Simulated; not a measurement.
# Ti3AlN, mode at q = (0, -0.5, -0.5) of 108.2i cm⁻¹, pattern of space group no. 127: energy from the parent against largest atomic shift, fitted and tested on a withheld row

System: Ti3AlN, mode at q = (0, -0.5, -0.5) of 108.2i cm⁻¹, pattern of space group no. 127, 6 Ti, 2 Al and 2 N in the cell. Cell as run: a = 4.085, b = 5.777, c = 5.777 Å, angles 90.0, 90.0, 90.0°, 10 atoms. From the study “Ti3AlN (Pm-3m): a soft mode frozen in”.

Method: DFT PBEsol, scalar-relativistic, plane waves, PAW; PAW set soft_1. Settings shared by all rows: cutoff 420 eV, Methfessel-Paxton occupations, smearing width 0.2 eV. Each path keeps the symmetry of its pattern, so a lower phase may lie along a pattern not tried.

Computed values, one withheld:

| largest atomic shift (Å) | energy from the parent (meV/atom) |
| --- | --- |
| 0 | 0.00 |
| 0.04 | -0.64 |
| 0.08 | ? |
| 0.14 | -5.87 |
| 0.22 | -8.25 |
| 0.32 | 1.12 |
| 0.45 | 49.91 |

**Question.** Choose a law, fit it, and give the withheld energy from the parent (largest atomic shift = 0.08 Å).

**Law.** Measured from the parent, where it is zero, the energy is expanded in even powers of the amplitude, as for a mode whose two signs are alike. In symbols, E = c2 u² + c4 u⁴ + c6 u⁶, with energy from the parent in meV/atom.

**Fit.** Least squares on 5 rows gives c2 = -374.122, c4 = 4479.79 and c6 = -6988.73.

| largest atomic shift (Å) | computed | fit | computed − fit |
| --- | --- | --- | --- |
| 0.04 | -0.64 | -0.587 | -0.053 |
| 0.14 | -5.87 | -5.664 | -0.206 |
| 0.22 | -8.25 | -8.406 | 0.156 |
| 0.32 | 1.12 | 1.160 | -0.040 |
| 0.45 | 49.91 | 49.907 | 0.003 |

The quadratic term is negative, so the parent is unstable along this mode; the fit's minimum lies at u = 0.217 Å, 8.41 meV/atom down.

**Prediction.** At largest atomic shift = 0.08 Å the law predicts -2.213 meV/atom. The computed value is -2.37 meV/atom, 0.157 below the prediction. The row lies between fitted rows, so this is an interpolation. The miss is 1.3 times the rms residual of the fit, 0.119.

Measured cost of this study's runs, whether or not they are used above (PBEsol, Ti3AlN, cutoff 420 eV), all on 4 threads of Arm Neoverse V1, shared host:

| run | atoms | k-mesh | q-mesh | runs | wall time |
| --- | --- | --- | --- | --- | --- |
| SCF | 5 | 4×4×4 | – | 1 | 0.6 s |
| cell relaxation | 5 | 10×10×10 | – | 1 | 7.9 s |
| cell relaxation | 5 | 12×12×12 | – | 1 | 8.1 s |
| DFPT phonons | 5 | 12×12×12 | – | 1 | 98 s |
| DFPT phonons | 5 | 12×12×12 | 4×4×4 | 1 | 47 min |
| SCF | 5 | 12×12×12 | – | 1 | 3.3 s |
| SCF | 10 | 10×6×6 | – | 7 | 7.8 to 9.7 s each |

[Hosts, paths, dates, database ids (printed as entryN), source tags and the programs' standing remarks are cut or masked in the printed files.]
